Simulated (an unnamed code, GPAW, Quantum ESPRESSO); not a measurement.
# Monolayer HgI2: surface electronic structure, part 4 of 8

Aim: the bands that angle-resolved photoemission would see on monolayer HgI2, and the vacuum level. Spin–orbit coupling is left out of the bands unless a step names it.

unnamed code, Quantum ESPRESSO 7.5 and GPAW 26.7.0; DFT, LDA, plane-wave PAW, default files, scalar-relativistic (the session's first sound run).

So far, gap on the k-mesh (eV): step 2 (the crystal that the slab is cut from) 1.89.

### Step 6. The same cell in Quantum ESPRESSO

This step: DFT, LDA, plane waves, ultrasoft GBRV pseudopotentials, scalar-relativistic (Quantum ESPRESSO 7.5).

The main run's cell is run in Quantum ESPRESSO, with other potentials, to see which digits hang on the program.

The input, scf.in:

```
&control
  calculation = 'scf'
  prefix = 'pes'
  outdir = './tmp'
  pseudo_dir = './pp'
  tprnfor = .true.
/
&system
  ibrav = 0
  nat = 3
  ntyp = 2
  ecutwfc = 40.0
  ecutrho = 200.0
  occupations = 'smearing'
  nbnd = 21
  smearing = 'fd'
  degauss = 0.00147
/
&electrons
  conv_thr = 3e-09
  mixing_beta = 0.3
  electron_maxstep = 120
  mixing_mode = 'local-TF'
/
ATOMIC_SPECIES
I 126.9045 i_lda_v1.uspp.F.UPF
Hg 200.5920 hg_lda_v1.uspp.F.UPF
CELL_PARAMETERS angstrom
 4.115637156 0.191156130 -0.000000000
 1.902785828 3.654369434 -0.000000000
 -0.000000000 -0.000000000 18.704655100
ATOMIC_POSITIONS crystal
I 0.672304349 0.672304349 0.592642781
Hg 0.341301200 0.341301200 0.500012683
I 0.010294450 0.010294450 0.407381807
K_POINTS automatic
8 8 1 0 0 0
```

On the command line:

```bash
$ OMP_NUM_THREADS=1 mpirun -n 8 pw.x -nk 8 -in scf.in > scf.out
```

The log of the run:

```text
Program PWSCF v.7.5 starts

     This program is part of the open-source Quantum ESPRESSO suite
     for quantum simulation of materials; please cite
         "P. Giannozzi et al., J. Phys.:Condens. Matter 21 395502 (2009);
         "P. Giannozzi et al., J. Phys.:Condens. Matter 29 465901 (2017);
         "P. Giannozzi et al., J. Chem. Phys. 152 154105 (2020);
          URL
     in publications or presentations arising from this work. More details at

     Parallel version (MPI & OpenMP), running on       8 processor cores
     Number of MPI processes:                 8
     Threads/MPI process:                     1

     MPI processes distributed on     1 nodes
     3583 MiB available memory on the printing compute node when the environment starts

     Current dimensions of program PWSCF are:
     Max number of different atomic species (ntypx) = 10
     Max number of k-points (npk) =  40000
     Max angular momentum in pseudopotentials (lmaxx) =  4

     K-points division:     npool     =       8
     Subspace diagonalization in iterative solution of the eigenvalue problem:
     a serial algorithm will be used

     G-vector sticks info
     --------------------
     sticks:   dense  smooth     PW     G-vecs:    dense   smooth      PW
     Sum         847     673    203                88573    63391   10877

     Using Slab Decomposition

     bravais-lattice index     =            0
     lattice parameter (alat)  =       7.7858  a.u.
     unit-cell volume          =    1852.5236 (a.u.)^3
     number of atoms/cell      =            3
     number of atomic types    =            2
     number of electrons       =        26.00
     number of Kohn-Sham states=           21
     kinetic-energy cutoff     =      40.0000  Ry
     charge density cutoff     =     200.0000  Ry
     scf convergence threshold =      3.0E-09
     mixing beta               =       0.3000
     number of iterations used =            8  local-TF  mixing
     Exchange-correlation= SLA  PZ   NOGX NOGC
                           (   1   1   0   0   0   0   0)

     celldm(1)=   7.785811  celldm(2)=   0.000000  celldm(3)=   0.000000
     celldm(4)=   0.000000  celldm(5)=   0.000000  celldm(6)=   0.000000

     crystal axes: (cart. coord. in units of alat)
               a(1) = (   0.998923   0.046396  -0.000000 )
               a(2) = (   0.461833   0.886967  -0.000000 )
               a(3) = (  -0.000000  -0.000000   4.539883 )

     reciprocal axes: (cart. coord. in units 2 pi/alat)
               b(1) = (  1.025888 -0.534168  0.000000 )
               b(2) = ( -0.053663  1.155379  0.000000 )
               b(3) = (  0.000000  0.000000  0.220270 )

     PseudoPot. # 1 for I  read from file:
     ./pp/i_lda_v1.uspp.F.UPF
     Pseudo is Ultrasoft + core correction, Zval =  7.0
     Generated by new atomic code, or converted to UPF format
     Using radial grid of  893 points,  6 beta functions with:
                l(1) =   0
                l(2) =   0
                l(3) =   1
                l(4) =   1
                l(5) =   2
                l(6) =   2
     Q(r) pseudized with  8 coefficients,  rinner =    1.500   1.500   1.500
                                                       1.500   1.500

     PseudoPot. # 2 for Hg read from file:
     ./pp/hg_lda_v1.uspp.F.UPF
     Pseudo is Ultrasoft + core correction, Zval = 12.0
     Generated by new atomic code, or converted to UPF format
     Using radial grid of  985 points,  6 beta functions with:
                l(1) =   0
                l(2) =   0
                l(3) =   1
                l(4) =   1
                l(5) =   2
                l(6) =   2
     Q(r) pseudized with  8 coefficients,  rinner =    2.000   2.000   2.000
                                                       2.000   2.000

     atomic species   valence    mass     pseudopotential
     I                 7.00   126.90450     I ( 1.00)
     Hg               12.00   200.59200     Hg( 1.00)

     No symmetry found

   Cartesian axes

     site n.     atom                  positions (alat units)
         1        I      tau(   1) = (   0.9820726   0.6275042   2.6905290  )
         2        Hg     tau(   2) = (   0.4985578   0.3185580   2.2699992  )
         3        I      tau(   3) = (   0.0150377   0.0096085   1.8494659  )

     number of k points=    34  Fermi-Dirac smearing, width (Ry)=  0.0015
                       cart. coord. in units 2pi/alat
        k(    1) = (   0.0000000   0.0000000   0.0000000), wk =   0.0312500
        k(    2) = (  -0.0067079   0.1444224   0.0000000), wk =   0.0625000
        k(    3) = (  -0.0134158   0.2888449   0.0000000), wk =   0.0625000
        k(    4) = (  -0.0201237   0.4332673   0.0000000), wk =   0.0625000
        k(    5) = (   0.0268316  -0.5776897   0.0000000), wk =   0.0312500
        k(    6) = (   0.1282360  -0.0667709   0.0000000), wk =   0.0625000
        k(    7) = (   0.1215281   0.0776515   0.0000000), wk =   0.0625000
        k(    8) = (   0.1148202   0.2220739   0.0000000), wk =   0.0625000
        k(    9) = (   0.1081124   0.3664964   0.0000000), wk =   0.0625000
        k(   10) = (   0.1550676  -0.6444607   0.0000000), wk =   0.0625000
        k(   11) = (   0.1483597  -0.5000382   0.0000000), wk =   0.0625000
        k(   12) = (   0.1416518  -0.3556158   0.0000000), wk =   0.0625000
        k(   13) = (   0.1349439  -0.2111934   0.0000000), wk =   0.0625000
        k(   14) = (   0.2564720  -0.1335419   0.0000000), wk =   0.0625000
        k(   15) = (   0.2497642   0.0108806   0.0000000), wk =   0.0625000
        k(   16) = (   0.2430563   0.1553030   0.0000000), wk =   0.0625000
[...]
k(   27) = (   0.4048317  -0.6335801   0.0000000), wk =   0.0625000
        k(   28) = (   0.3981238  -0.4891577   0.0000000), wk =   0.0625000
        k(   29) = (   0.3914159  -0.3447353   0.0000000), wk =   0.0625000
        k(   30) = (  -0.5129441   0.2670838   0.0000000), wk =   0.0312500
        k(   31) = (  -0.5196520   0.4115062   0.0000000), wk =   0.0625000
        k(   32) = (  -0.5263599   0.5559286   0.0000000), wk =   0.0625000
        k(   33) = (  -0.5330677   0.7003511   0.0000000), wk =   0.0625000
        k(   34) = (  -0.4861125  -0.3106060   0.0000000), wk =   0.0312500

     Dense  grid:    88573 G-vectors     FFT dimensions: (  36,  36, 160)

     Smooth grid:    63391 G-vectors     FFT dimensions: (  32,  32, 144)

     Check: negative core charge=   -0.000002

[...]
negative rho (up, down):  9.164E-05 0.000E+00

     total energy              =    -236.93679515 Ry
     estimated scf accuracy    <       0.00000028 Ry

     iteration # 15     ecut=    40.00 Ry     beta= 0.30
     Davidson diagonalization with overlap
     ethr =  1.08E-09,  avg # of iterations =  2.1

     negative rho (up, down):  9.122E-05 0.000E+00

     total energy              =    -236.93679515 Ry
     estimated scf accuracy    <       0.00000005 Ry

     iteration # 16     ecut=    40.00 Ry     beta= 0.30
     Davidson diagonalization with overlap
     ethr =  1.87E-10,  avg # of iterations =  3.0

     negative rho (up, down):  9.206E-05 0.000E+00

     End of self-consistent calculation

          k = 0.0000 0.0000 0.0000 (  7921 PWs)   bands (ev):

   -14.7524 -14.1120  -8.4402  -8.4171  -8.3212  -7.9822  -7.9797  -6.2628
    -3.4497  -2.5908  -2.5356  -1.8473  -1.8420   0.0019   2.2076   3.4751
     3.6089   4.2103   4.2226   4.4871   5.5670

          k =-0.0067 0.1444 0.0000 (  7903 PWs)   bands (ev):

   -14.6563 -14.0821  -8.4153  -8.3959  -8.2594  -8.0017  -7.9804  -6.3100
    -3.3553  -3.1782  -2.7430  -2.4546  -1.9195   0.3818   2.8071   3.3615
     3.7263   3.9677   4.4949   4.8752   5.6045

          k =-0.0134 0.2888 0.0000 (  7898 PWs)   bands (ev):

   -14.4048 -14.0091  -8.3702  -8.3392  -8.1071  -8.0700  -7.9467  -6.4692
    -4.2162  -3.5985  -3.1534  -2.8661  -2.0438   0.2386   2.8104   3.9247
     4.0950   4.6645   4.8623   5.1911   5.3080

          k =-0.0201 0.4333 0.0000 (  7890 PWs)   bands (ev):

   -14.1190 -13.9338  -8.3649  -8.3221  -8.1622  -7.9143  -7.8637  -6.6460
    -5.1324  -4.0159  -3.5532  -2.6028  -2.1316  -0.4209   2.7301   3.8133
     4.5518   4.8274   4.9042   5.4897   5.8516

          k = 0.0268-0.5777 0.0000 (  7922 PWs)   bands (ev):

   -13.9906 -13.8986  -8.4032  -8.3710  -8.1581  -7.8164  -7.7947  -6.6956
    -5.5498  -4.0704  -3.7155  -2.5174  -2.1628  -0.6976   2.6272   3.7109
     4.2481   4.7495   5.9396   6.0842   6.1867

          k = 0.1282-0.0668 0.0000 (  7903 PWs)   bands (ev):

   -14.6563 -14.0821  -8.4153  -8.3959  -8.2594  -8.0017  -7.9804  -6.3100
    -3.3553  -3.1782  -2.7430  -2.4546  -1.9195   0.3818   2.8071   3.3615
     3.7263   3.9677   4.4949   4.8752   5.6045

          k = 0.1215 0.0777 0.0000 (  7889 PWs)   bands (ev):

   -14.6563 -14.0832  -8.4159  -8.3898  -8.2602  -8.0043  -7.9803  -6.3141
    -3.3559  -3.2188  -2.7023  -2.4487  -1.9229   0.3893   2.8094   3.3593
     3.7283   3.9709   4.4910   4.8864   5.5997

          k = 0.1148 0.2221 0.0000 (  7893 PWs)   bands (ev):

   -14.4817 -14.0325  -8.3745  -8.3477  -8.1635  -8.0311  -7.9751  -6.4242
    -3.7657  -3.6223  -3.2424  -2.4669  -2.3232   0.5024   3.2423   3.5329
     3.9106   4.2531   4.8204   5.2054   5.4519

          k = 0.1081 0.3665 0.0000 (  7917 PWs)   bands (ev):

[...]
4.3736   4.8346   5.0237   5.3282   5.5787

          k = 0.1551-0.6445 0.0000 (  7932 PWs)   bands (ev):

[...]
4.3189   4.6176   5.5614   6.1540   6.4491

          k = 0.1484-0.5000 0.0000 (  7934 PWs)   bands (ev):

[...]
4.3486   4.6125   5.5561   6.1683   6.4530

          k = 0.1417-0.3556 0.0000 (  7910 PWs)   bands (ev):

[...]
4.4055   4.8117   4.9978   5.3301   5.5748

          k = 0.1349-0.2112 0.0000 (  7884 PWs)   bands (ev):

[...]
3.9054   4.2413   4.8124   5.1858   5.4377

          k = 0.2565-0.1335 0.0000 (  7898 PWs)   bands (ev):

[...]
4.0950   4.6645   4.8623   5.1911   5.3080

          k = 0.2498 0.0109 0.0000 (  7893 PWs)   bands (ev):

[...]
3.9106   4.2531   4.8204   5.2054   5.4519

          k = 0.2431 0.1553 0.0000 (  7904 PWs)   bands (ev):

[...]
4.0986   4.6635   4.8770   5.1783   5.3329

          k = 0.2363 0.2997 0.0000 (  7918 PWs)   bands (ev):

[...]
k = 0.2833-0.7112 0.0000 (  7934 PWs)   bands (ev):

[...]
k = 0.2766-0.5668 0.0000 (  7942 PWs)   bands (ev):

[...]
k = 0.2699-0.4224 0.0000 (  7940 PWs)   bands (ev):

[...]
k = 0.2632-0.2780 0.0000 (  7910 PWs)   bands (ev):

[...]
k = 0.3847-0.2003 0.0000 (  7890 PWs)   bands (ev):

[...]
k = 0.3780-0.0559 0.0000 (  7917 PWs)   bands (ev):

[...]
k = 0.3713 0.0885 0.0000 (  7918 PWs)   bands (ev):

[...]
k = 0.3646 0.2330 0.0000 (  7892 PWs)   bands (ev):

[...]
k = 0.4115-0.7780 0.0000 (  7928 PWs)   bands (ev):

[...]
k = 0.4048-0.6336 0.0000 (  7946 PWs)   bands (ev):

[...]
5.0735   5.4426   5.9672   6.2896   6.3550

          k = 0.3981-0.4892 0.0000 (  7942 PWs)   bands (ev):

[...]
5.0642   5.4190   5.9563   6.2933   6.3676

          k = 0.3914-0.3447 0.0000 (  7934 PWs)   bands (ev):

[...]
4.3486   4.6125   5.5561   6.1683   6.4530

          k =-0.5129 0.2671 0.0000 (  7922 PWs)   bands (ev):

[...]
4.2481   4.7495   5.9396   6.0842   6.1867

          k =-0.5197 0.4115 0.0000 (  7932 PWs)   bands (ev):

   -13.9924 -13.9018  -8.3672  -8.2982  -8.1314  -7.8857  -7.8460  -6.7312
    -5.3116  -4.1383  -3.9417  -2.6325  -2.4149  -0.3181   3.1345   3.9353
     4.3189   4.6176   5.5614   6.1540   6.4491

          k =-0.5264 0.5559 0.0000 (  7934 PWs)   bands (ev):

   -13.9931 -13.9076  -8.3517  -8.1632  -8.0456  -8.0118  -7.9306  -6.7789
    -4.9335  -4.5190  -3.9014  -2.9981  -2.4334   0.0348   3.3853   3.9271
     5.0225   5.1933   5.7377   5.7604   6.1471

          k =-0.5331 0.7004 0.0000 (  7928 PWs)   bands (ev):

   -13.9884 -13.9108  -8.3522  -8.2898  -8.1368  -7.8922  -7.8501  -6.7561
    -5.3123  -4.1391  -3.9466  -2.6078  -2.4082  -0.3178   3.1887   3.9344
     4.3610   4.6156   5.5524   6.1544   6.4414

          k =-0.4861-0.3106 0.0000 (  7918 PWs)   bands (ev):

   -13.9849 -13.9113  -8.3998  -8.3480  -8.1628  -7.8204  -7.8019  -6.7290
    -5.5493  -4.1110  -3.6817  -2.4849  -2.1534  -0.6945   2.6685   3.7583
     4.2308   4.7823   5.9221   6.0772   6.1731

     the Fermi energy is    -1.1115 ev

!    total energy              =    -236.93679516 Ry
     estimated scf accuracy    <          2.2E-10 Ry
     smearing contrib. (-TS)   =      -0.00000000 Ry
     internal energy E=F+TS    =    -236.93679516 Ry

     The total energy is F=E-TS. E is the sum of the following terms:
     one-electron contribution =    -544.36785616 Ry
     hartree contribution      =     282.61808208 Ry
     xc contribution           =    -133.58376525 Ry
     ewald contribution        =     158.39674416 Ry

     convergence has been achieved in  16 iterations

     negative rho (up, down):  9.206E-05 0.000E+00

     Forces acting on atoms (cartesian axes, Ry/au):

     atom    1 type  1   force =     0.00022241    0.00014177    0.00510244
     atom    2 type  2   force =    -0.00000136   -0.00000057   -0.00000198
     atom    3 type  1   force =    -0.00022105   -0.00014120   -0.00510046

     Total force =     0.007224     Total SCF correction =     0.000003

     XML data file, charge density, pseudopotentials, collected wavefunctions

     Called by init_run:

     Called by electrons:

     Called by c_bands:

     Called by *egterg:

     Called by h_psi:

     General routines

     Parallel routines

=------------------------------------------------------------------------------=
   JOB DONE.
=------------------------------------------------------------------------------=
```

Numbers from this step:

* free energy: -3223.6893 eV
* Fermi energy: -1.111 eV
* gap on the k-mesh: 1.144 eV

### Step 7. Quantum ESPRESSO: planar potential

pp.x writes the bare plus Hartree potential and average.x takes its planar mean, whose flat part in the vacuum is the vacuum level.

The input, pp.in:

```
&inputpp
  prefix = 'pes'
  outdir = './tmp'
  filplot = 'v.dat'
  plot_num = 11
/
```

The input, average.in:

```
1
v.dat
1.0
400
3
3.779
```

On the command line:

```bash
$ OMP_NUM_THREADS=1 pp.x -in pp.in > pp.out
$ OMP_NUM_THREADS=1 average.x < average.in > average.out
```

The log of the run:

```text
[banner, memory and clock lines left out]
Program POST-PROC v.7.5 starts

          URL

     ./tmp/pes.save/

     IMPORTANT: XC functional enforced from input :
     Exchange-correlation= PZ
                           (   1   1   0   0   0   0   0)
     Any further DFT definition will be discarded
     Please, verify this is what you really want

     G-vector sticks info

     Check: negative core charge=   -0.000002

     negative rho (up, down):  9.206E-05 0.000E+00

     Calling punch_plot, plot_num =  11
     Writing data to file  v.dat
     Message from routine chdens:
     namelist plot not found or invalid, exiting
```

Numbers from this step:

```
ionisation potential, upper face                                    : 5.940 eV
upper vacuum level less the lowest empty level (Kohn–Sham affinity) : 4.796 eV
ionisation potential, lower face                                    : 5.940 eV
```

From the valence-band maximum. The planar mean, electrostatic potential by z:

z (Å), planar mean, electrostatic potential (eV) and a bar from the least value:
```
      0.0        5.9 ##############################
      0.5        5.9 ##############################
      1.0        5.9 ##############################
      1.5        5.9 ##############################
      2.0        5.9 ##############################
      2.5        5.9 ##############################
      3.0        5.9 ##############################
      3.5        5.9 ##############################
      4.0        5.9 ##############################
      4.5        5.9 ##############################
      5.0        5.9 ##############################
      5.5        5.8 ##############################
      6.0        5.5 #############################
      6.5        4.0 ###########################
      7.0       -2.9 ###############
      7.5      -11.1 #
      8.0       -8.4 #####
      8.5       -2.2 ################
      9.0       -4.2 ############
      9.5       -5.1 ###########
     10.0       -2.5 ###############
     10.5       -5.2 ###########
     11.0      -11.4 
     11.5       -7.0 ########
     12.0        2.2 #######################
     12.5        5.1 #############################
     13.0        5.7 ##############################
     13.5        5.9 ##############################
     14.0        5.9 ##############################
     14.5        5.9 ##############################
     15.0        5.9 ##############################
     15.5        5.9 ##############################
     16.0        5.9 ##############################
     16.5        5.9 ##############################
     17.0        5.9 ##############################
     17.5        5.9 ##############################
     18.0        5.9 ##############################
     18.5        5.9 ##############################
```

(Part 4 of 8 ends here.)

[Logs are printed without paths, hosts, clocks, repeated set-up lines and the standing remarks that a program may print on its own settings, such as how far it seeks lower states.]

[Hosts, paths, dates, database ids (printed as entryN), source tags and the programs' standing remarks are cut or masked in the printed files.]

[Maps of the electrostatic potential energy from the unnamed code leave out the sawtooth potential of an applied field or a dipole correction, so their vacuum need not be flat; work functions include it.]
